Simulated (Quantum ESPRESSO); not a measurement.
# How the form of the Hubbard term moves the magnetism of NdZn

Two starts of NdZn are run at each rung of the form of the Hubbard term.

Calculated with Quantum ESPRESSO 7.5; PBE with U = 4.8 eV on Nd f (atomic projectors); plane waves with SSSP 1.3 efficiency PBE potentials, no spin-orbit coupling (settings of the first rung).

Most raw output is cut from this account.

**1. The structure**

Symmetry: Pm-3m, No. 221, cubic system. The conventional cell has a = 3.657 Å, b = 3.657 Å, c = 3.657 Å, α = 90.00°, β = 90.00°, γ = 90.00°. Nearest to Nd lie 8 Zn at 3.17 Å. Nearest to Zn lie 8 Nd at 3.17 Å. Farther neighbours are not listed.

The cell comes from the Crystallography Open Database.

**2. Rung 1, start ferro +**

File pw.in:

```
&CONTROL
  calculation = 'scf'
  prefix = 'pwscf'
  outdir = './tmp'
  pseudo_dir = './pseudo'
  disk_io = 'nowf'
/
&SYSTEM
  ibrav = 0
  nat = 2
  ntyp = 2
  ecutwfc = 50
  ecutrho = 400
  nbnd = 26
  occupations = 'smearing'
  smearing = 'fd'
  degauss = 0.00367493
  nspin = 2
  starting_magnetization(1) = 0.2143
  starting_magnetization(2) = 0
/
&ELECTRONS
  conv_thr = 4d-09
  electron_maxstep = 150
  mixing_beta = 0.3
  startingwfc = 'atomic'
/
ATOMIC_SPECIES
Nd    144.2420 Nd.paw.z_14.atompaw.wentzcovitch.v1.2.upf
Zn     65.3800 Zn_pbe_v1.uspp.F.UPF
CELL_PARAMETERS bohr
   6.9107284378    0.0000000000    0.0000000000
   0.0000000000    6.9107284378    0.0000000000
   0.0000000000    0.0000000000    6.9107284378
ATOMIC_POSITIONS crystal
Nd      0.0000000000    0.0000000000    0.0000000000
Zn      0.5000000000    0.5000000000    0.5000000000
K_POINTS automatic
8 8 8 0 0 0
HUBBARD {atomic}
U Nd-4f 4.8000
```

The run is started by

```sh
$ OMP_NUM_THREADS=1 mpirun -n 4 pw.x -nk 4 -in pw.in > pw.out
```

It took 67 s on 4 MPI ranks of Intel Xeon Platinum 8375C at 2.90GHz (Ice Lake), shared host; peak memory 0.93 GiB; 4.4 min of CPU time.

Spin moment in the atom's sphere by atom:

| atom | spin moment in the atom's sphere (μB) |
| --- | --- |
| Nd1 | 3.74 |
| Zn2 | 0.06 |

Numbers from this step:

```
magnetization : 4.053 μB
final state   : ferromagnetic
```

**3. Rung 1, start antiferro q=(0,1/2,1/2) +-**

The wavevector q is in fractions of the reciprocal vectors of the crystal's primitive cell, as the cells of these inputs are built from it; moments change sign between cells as cos(2π q·R).

File pw.in:

```
&CONTROL
  calculation = 'scf'
  prefix = 'pwscf'
  outdir = './tmp'
  pseudo_dir = './pseudo'
  disk_io = 'nowf'
/
&SYSTEM
  ibrav = 0
  nat = 4
  ntyp = 3
  ecutwfc = 50
  ecutrho = 400
  nbnd = 44
  occupations = 'smearing'
  smearing = 'fd'
  degauss = 0.00367493
  nspin = 2
  starting_magnetization(1) = 0.2143
  starting_magnetization(2) = -0.2143
  starting_magnetization(3) = 0
/
&ELECTRONS
  conv_thr = 8d-09
  electron_maxstep = 150
  mixing_beta = 0.3
  startingwfc = 'atomic'
/
ATOMIC_SPECIES
Nd1   144.2420 Nd.paw.z_14.atompaw.wentzcovitch.v1.2.upf
Nd2   144.2420 Nd.paw.z_14.atompaw.wentzcovitch.v1.2.upf
Zn     65.3800 Zn_pbe_v1.uspp.F.UPF
CELL_PARAMETERS bohr
   6.9107284378    0.0000000000    0.0000000000
   0.0000000000   13.8214568755    0.0000000000
   0.0000000000    6.9107284378    6.9107284378
ATOMIC_POSITIONS crystal
Nd1     0.0000000000    0.0000000000    0.0000000000
Nd2     0.0000000000    0.5000000000    0.0000000000
Zn      0.5000000000    0.0000000000    0.5000000000
Zn      0.5000000000    0.5000000000    0.5000000000
K_POINTS automatic
8 4 8 0 0 0
HUBBARD {atomic}
U Nd1-4f 4.8000
U Nd2-4f 4.8000
```

Run time: 6.9 min. Hardware: 4 MPI ranks; peak memory 1.6 GiB; 27 min of CPU time.

Spin moment in the atom's sphere by atom:

| atom | spin moment in the atom's sphere (μB) |
| --- | --- |
| Nd1 | 3.56 |
| Nd2 | -3.56 |
| Zn3 | 0.00 |
| Zn4 | 0.00 |

Numbers from this step:

```
magnetization : 0 μB
final state   : antiferromagnetic
```

**4. Rung 2, start ferro +**

File pw.in:

```
&CONTROL
  calculation = 'scf'
  prefix = 'pwscf'
  outdir = './tmp'
  pseudo_dir = './pseudo'
  disk_io = 'nowf'
/
&SYSTEM
  ibrav = 0
  nat = 2
  ntyp = 2
  ecutwfc = 50
  ecutrho = 400
  nbnd = 26
  occupations = 'smearing'
  smearing = 'fd'
  degauss = 0.00367493
  nspin = 2
  starting_magnetization(1) = 0.2143
  starting_magnetization(2) = 0
/
&ELECTRONS
  conv_thr = 4d-09
  electron_maxstep = 150
  mixing_beta = 0.3
  startingwfc = 'atomic'
/
ATOMIC_SPECIES
Nd    144.2420 Nd.paw.z_14.atompaw.wentzcovitch.v1.2.upf
Zn     65.3800 Zn_pbe_v1.uspp.F.UPF
CELL_PARAMETERS bohr
   6.9107284378    0.0000000000    0.0000000000
   0.0000000000    6.9107284378    0.0000000000
   0.0000000000    0.0000000000    6.9107284378
ATOMIC_POSITIONS crystal
Nd      0.0000000000    0.0000000000    0.0000000000
Zn      0.5000000000    0.5000000000    0.5000000000
K_POINTS automatic
8 8 8 0 0 0
HUBBARD {norm-atomic}
U Nd-4f 4.8000
```

It took 55 s on 4 MPI ranks; peak memory 0.93 GiB; 3.7 min of CPU time.

This step gave:

```
magnetization  : 4.052 μB
final state    : ferromagnetic
largest moment : 3.739 μB
```

**5. Rung 2, start antiferro q=(0,1/2,1/2) +-**

File pw.in:

```
&CONTROL
  calculation = 'scf'
  prefix = 'pwscf'
  outdir = './tmp'
  pseudo_dir = './pseudo'
  disk_io = 'nowf'
/
&SYSTEM
  ibrav = 0
  nat = 4
  ntyp = 3
  ecutwfc = 50
  ecutrho = 400
  nbnd = 44
  occupations = 'smearing'
  smearing = 'fd'
  degauss = 0.00367493
  nspin = 2
  starting_magnetization(1) = 0.2143
  starting_magnetization(2) = -0.2143
  starting_magnetization(3) = 0
/
&ELECTRONS
  conv_thr = 8d-09
  electron_maxstep = 150
  mixing_beta = 0.3
  startingwfc = 'atomic'
/
ATOMIC_SPECIES
Nd1   144.2420 Nd.paw.z_14.atompaw.wentzcovitch.v1.2.upf
Nd2   144.2420 Nd.paw.z_14.atompaw.wentzcovitch.v1.2.upf
Zn     65.3800 Zn_pbe_v1.uspp.F.UPF
CELL_PARAMETERS bohr
   6.9107284378    0.0000000000    0.0000000000
   0.0000000000   13.8214568755    0.0000000000
   0.0000000000    6.9107284378    6.9107284378
ATOMIC_POSITIONS crystal
Nd1     0.0000000000    0.0000000000    0.0000000000
Nd2     0.0000000000    0.5000000000    0.0000000000
Zn      0.5000000000    0.0000000000    0.5000000000
Zn      0.5000000000    0.5000000000    0.5000000000
K_POINTS automatic
8 4 8 0 0 0
HUBBARD {norm-atomic}
U Nd1-4f 4.8000
U Nd2-4f 4.8000
```

Elapsed: 6.5 min, on 4 MPI ranks; peak memory 1.6 GiB; 26 min of CPU time.

Numbers from this step:

| Quantity | Value |
| --- | --- |
| magnetization | 0 μB |
| final state | antiferromagnetic |
| largest moment | 3.555 μB |

**6. Rung 3, start ferro +**

File pw.in:

```
&CONTROL
  calculation = 'scf'
  prefix = 'pwscf'
  outdir = './tmp'
  pseudo_dir = './pseudo'
  disk_io = 'nowf'
/
&SYSTEM
  ibrav = 0
  nat = 2
  ntyp = 2
  ecutwfc = 50
  ecutrho = 400
  nbnd = 26
  occupations = 'smearing'
  smearing = 'fd'
  degauss = 0.00367493
  nspin = 2
  starting_magnetization(1) = 0.2143
  starting_magnetization(2) = 0
/
&ELECTRONS
  conv_thr = 4d-09
  electron_maxstep = 150
  mixing_beta = 0.3
  startingwfc = 'atomic'
/
ATOMIC_SPECIES
Nd    144.2420 Nd.paw.z_14.atompaw.wentzcovitch.v1.2.upf
Zn     65.3800 Zn_pbe_v1.uspp.F.UPF
CELL_PARAMETERS bohr
   6.9107284378    0.0000000000    0.0000000000
   0.0000000000    6.9107284378    0.0000000000
   0.0000000000    0.0000000000    6.9107284378
ATOMIC_POSITIONS crystal
Nd      0.0000000000    0.0000000000    0.0000000000
Zn      0.5000000000    0.5000000000    0.5000000000
K_POINTS automatic
8 8 8 0 0 0
HUBBARD {ortho-atomic}
U Nd-4f 4.8000
```

It took 66 s on 4 MPI ranks; peak memory 0.94 GiB; 4.4 min of CPU time.

Read from the output:

```yaml
magnetization: 4.047 μB
final_state: ferromagnetic
largest_moment: 3.736 μB
```

**7. Rung 3, start antiferro q=(0,1/2,1/2) +-**

File pw.in:

```
&CONTROL
  calculation = 'scf'
  prefix = 'pwscf'
  outdir = './tmp'
  pseudo_dir = './pseudo'
  disk_io = 'nowf'
/
&SYSTEM
  ibrav = 0
  nat = 4
  ntyp = 3
  ecutwfc = 50
  ecutrho = 400
  nbnd = 44
  occupations = 'smearing'
  smearing = 'fd'
  degauss = 0.00367493
  nspin = 2
  starting_magnetization(1) = 0.2143
  starting_magnetization(2) = -0.2143
  starting_magnetization(3) = 0
/
&ELECTRONS
  conv_thr = 8d-09
  electron_maxstep = 150
  mixing_beta = 0.3
  startingwfc = 'atomic'
/
ATOMIC_SPECIES
Nd1   144.2420 Nd.paw.z_14.atompaw.wentzcovitch.v1.2.upf
Nd2   144.2420 Nd.paw.z_14.atompaw.wentzcovitch.v1.2.upf
Zn     65.3800 Zn_pbe_v1.uspp.F.UPF
CELL_PARAMETERS bohr
   6.9107284378    0.0000000000    0.0000000000
   0.0000000000   13.8214568755    0.0000000000
   0.0000000000    6.9107284378    6.9107284378
ATOMIC_POSITIONS crystal
Nd1     0.0000000000    0.0000000000    0.0000000000
Nd2     0.0000000000    0.5000000000    0.0000000000
Zn      0.5000000000    0.0000000000    0.5000000000
Zn      0.5000000000    0.5000000000    0.5000000000
K_POINTS automatic
8 4 8 0 0 0
HUBBARD {ortho-atomic}
U Nd1-4f 4.8000
U Nd2-4f 4.8000
```

Run time: 12 min. Hardware: 4 MPI ranks; peak memory 1.6 GiB; 47 min of CPU time.

This step gave:

| Property | Result |
| --- | --- |
| magnetization | 0.049 μB |
| final state | antiferromagnetic |
| largest moment | 3.598 μB |

**8. Rung 4, start ferro +**

File pw.in:

```
&CONTROL
  calculation = 'scf'
  prefix = 'pwscf'
  outdir = './tmp'
  pseudo_dir = './pseudo'
  disk_io = 'nowf'
/
&SYSTEM
  ibrav = 0
  nat = 2
  ntyp = 2
  ecutwfc = 50
  ecutrho = 400
  nbnd = 26
  occupations = 'smearing'
  smearing = 'fd'
  degauss = 0.00367493
  nspin = 2
  starting_magnetization(1) = 0.2143
  starting_magnetization(2) = 0
/
&ELECTRONS
  conv_thr = 4d-09
  electron_maxstep = 150
  mixing_beta = 0.3
  startingwfc = 'atomic'
/
ATOMIC_SPECIES
Nd    144.2420 Nd.paw.z_14.atompaw.wentzcovitch.v1.2.upf
Zn     65.3800 Zn_pbe_v1.uspp.F.UPF
CELL_PARAMETERS bohr
   6.9107284378    0.0000000000    0.0000000000
   0.0000000000    6.9107284378    0.0000000000
   0.0000000000    0.0000000000    6.9107284378
ATOMIC_POSITIONS crystal
Nd      0.0000000000    0.0000000000    0.0000000000
Zn      0.5000000000    0.5000000000    0.5000000000
K_POINTS automatic
8 8 8 0 0 0
HUBBARD {atomic}
U Nd-4f 5.5000
J0 Nd-4f 0.7000
```

Run time: 58 s. Hardware: 4 MPI ranks; peak memory 0.93 GiB; 3.8 min of CPU time.

Numbers from this step:

```yaml
magnetization: 4.054 μB
final_state: ferromagnetic
largest_moment: 3.740 μB
```

**9. Rung 4, start antiferro q=(0,1/2,1/2) +-**

File pw.in:

```
&CONTROL
  calculation = 'scf'
  prefix = 'pwscf'
  outdir = './tmp'
  pseudo_dir = './pseudo'
  disk_io = 'nowf'
/
&SYSTEM
  ibrav = 0
  nat = 4
  ntyp = 3
  ecutwfc = 50
  ecutrho = 400
  nbnd = 44
  occupations = 'smearing'
  smearing = 'fd'
  degauss = 0.00367493
  nspin = 2
  starting_magnetization(1) = 0.2143
  starting_magnetization(2) = -0.2143
  starting_magnetization(3) = 0
/
&ELECTRONS
  conv_thr = 8d-09
  electron_maxstep = 150
  mixing_beta = 0.3
  startingwfc = 'atomic'
/
ATOMIC_SPECIES
Nd1   144.2420 Nd.paw.z_14.atompaw.wentzcovitch.v1.2.upf
Nd2   144.2420 Nd.paw.z_14.atompaw.wentzcovitch.v1.2.upf
Zn     65.3800 Zn_pbe_v1.uspp.F.UPF
CELL_PARAMETERS bohr
   6.9107284378    0.0000000000    0.0000000000
   0.0000000000   13.8214568755    0.0000000000
   0.0000000000    6.9107284378    6.9107284378
ATOMIC_POSITIONS crystal
Nd1     0.0000000000    0.0000000000    0.0000000000
Nd2     0.0000000000    0.5000000000    0.0000000000
Zn      0.5000000000    0.0000000000    0.5000000000
Zn      0.5000000000    0.5000000000    0.5000000000
K_POINTS automatic
8 4 8 0 0 0
HUBBARD {atomic}
U Nd1-4f 5.5000
J0 Nd1-4f 0.7000
U Nd2-4f 5.5000
J0 Nd2-4f 0.7000
```

Wall time 6.1 min (4 MPI ranks); peak memory 1.6 GiB; 24 min of CPU time.

Read from the output:

```yaml
magnetization: 0 μB
final_state: antiferromagnetic
largest_moment: 3.731 μB
```

**10. Rung 5, start ferro +**

File pw.in:

```
&CONTROL
  calculation = 'scf'
  prefix = 'pwscf'
  outdir = './tmp'
  pseudo_dir = './pseudo'
  disk_io = 'nowf'
/
&SYSTEM
  ibrav = 0
  nat = 2
  ntyp = 2
  ecutwfc = 50
  ecutrho = 400
  nbnd = 26
  occupations = 'smearing'
  smearing = 'fd'
  degauss = 0.00367493
  nspin = 2
  starting_magnetization(1) = 0.2143
  starting_magnetization(2) = 0
/
&ELECTRONS
  conv_thr = 4d-09
  electron_maxstep = 150
  mixing_beta = 0.3
  startingwfc = 'atomic'
/
ATOMIC_SPECIES
Nd    144.2420 Nd.paw.z_14.atompaw.wentzcovitch.v1.2.upf
Zn     65.3800 Zn_pbe_v1.uspp.F.UPF
CELL_PARAMETERS bohr
   6.9107284378    0.0000000000    0.0000000000
   0.0000000000    6.9107284378    0.0000000000
   0.0000000000    0.0000000000    6.9107284378
ATOMIC_POSITIONS crystal
Nd      0.0000000000    0.0000000000    0.0000000000
Zn      0.5000000000    0.5000000000    0.5000000000
K_POINTS automatic
8 8 8 0 0 0
HUBBARD {atomic}
U Nd-4f 5.5000
J Nd-4f 0.7000
```

Wall time 41 s (4 MPI ranks); peak memory 0.93 GiB; 2.7 min of CPU time.

This step gave:

```
magnetization  : 4.057 μB
final state    : ferromagnetic
largest moment : 3.755 μB
```

**11. Rung 5, start antiferro q=(0,1/2,1/2) +-**

File pw.in:

```
&CONTROL
  calculation = 'scf'
  prefix = 'pwscf'
  outdir = './tmp'
  pseudo_dir = './pseudo'
  disk_io = 'nowf'
/
&SYSTEM
  ibrav = 0
  nat = 4
  ntyp = 3
  ecutwfc = 50
  ecutrho = 400
  nbnd = 44
  occupations = 'smearing'
  smearing = 'fd'
  degauss = 0.00367493
  nspin = 2
  starting_magnetization(1) = 0.2143
  starting_magnetization(2) = -0.2143
  starting_magnetization(3) = 0
/
&ELECTRONS
  conv_thr = 8d-09
  electron_maxstep = 150
  mixing_beta = 0.3
  startingwfc = 'atomic'
/
ATOMIC_SPECIES
Nd1   144.2420 Nd.paw.z_14.atompaw.wentzcovitch.v1.2.upf
Nd2   144.2420 Nd.paw.z_14.atompaw.wentzcovitch.v1.2.upf
Zn     65.3800 Zn_pbe_v1.uspp.F.UPF
CELL_PARAMETERS bohr
   6.9107284378    0.0000000000    0.0000000000
   0.0000000000   13.8214568755    0.0000000000
   0.0000000000    6.9107284378    6.9107284378
ATOMIC_POSITIONS crystal
Nd1     0.0000000000    0.0000000000    0.0000000000
Nd2     0.0000000000    0.5000000000    0.0000000000
Zn      0.5000000000    0.0000000000    0.5000000000
Zn      0.5000000000    0.5000000000    0.5000000000
K_POINTS automatic
8 4 8 0 0 0
HUBBARD {atomic}
U Nd1-4f 5.5000
J Nd1-4f 0.7000
U Nd2-4f 5.5000
J Nd2-4f 0.7000
```

It took 21 min on 4 MPI ranks; peak memory 1.6 GiB.

Residual by cycle:

cycle, log10 residual and a bar from the least value:
```
        1        1.6 ##############################
       12       -0.6 ########
       23       -0.3 ###########
       33       -0.5 #########
       44       -0.3 ###########
       55       -0.3 ###########
       66       -0.6 ########
       77        0.2 ################
       88       -1.4 
       98       -0.9 #####
      109       -0.4 ##########
      120       -0.1 ############
```

The run was cut off at its time limit.

After 120 cycles the residual stands at 0.72.

**12. The rungs together**

Ladder, by row:

| rung | U | state from the first start | state from the second start | second less first (meV a seeded atom) | moment, first (μB) | moment, second (μB) | CPU time (s) |
| --- | --- | --- | --- | --- | --- | --- | --- |
| 1 | Nd f U 4.8 Dudarev atomic | ferromagnetic | antiferromagnetic | 473.8 | 3.74 | 3.556 | 1910 |
| 2 | Nd f U 4.8 Dudarev norm-atomic | ferromagnetic | antiferromagnetic | 474.7 | 3.739 | 3.555 | 1783 |
| 3 | Nd f U 4.8 Dudarev ortho-atomic | ferromagnetic | antiferromagnetic | 475.9 | 3.736 | 3.598 | 3089 |
| 4 | Nd f U 5.5 J 0.7 with J0 atomic | ferromagnetic | antiferromagnetic | -9.165 | 3.74 | 3.731 | 1689 |

**13. Results**

```
range of the largest moment, first start : 3.74 to 3.74 μB; second start 3.55 to 3.73 μB
range of CPU time                        : 28 min to 51 min
range of the energy difference           : -9.16 to 476 meV a seeded atom
```

What this shows: Under a U these runs seem to end in unlike orbital states: the fillings of their corrected shells differ, or their energies lie too far apart for exchange alone. The differences are then no exchange energies, and the ranking says little of the magnetic order. Seeding all runs from one set of occupation matrices is the usual remedy. Open 4f shells have many stationary orbital fillings, so the state need not be the lowest, and spin-only moments miss the orbital part.

[Logs and program files are shortened in this print: banners, set-up blocks, solver, clock and traceback lines can be left out without a mark of their own.]

[Logs are printed without paths, hosts, clocks, repeated set-up lines and the standing remarks that a program may print on its own settings, such as how far it seeks lower states.]

[Hosts, paths, dates, database ids (printed as entryN), source tags and the programs' standing remarks are cut or masked in the printed files.]

[Where a cell is said to come from a database of computed structures, the database is the Materials Project.]
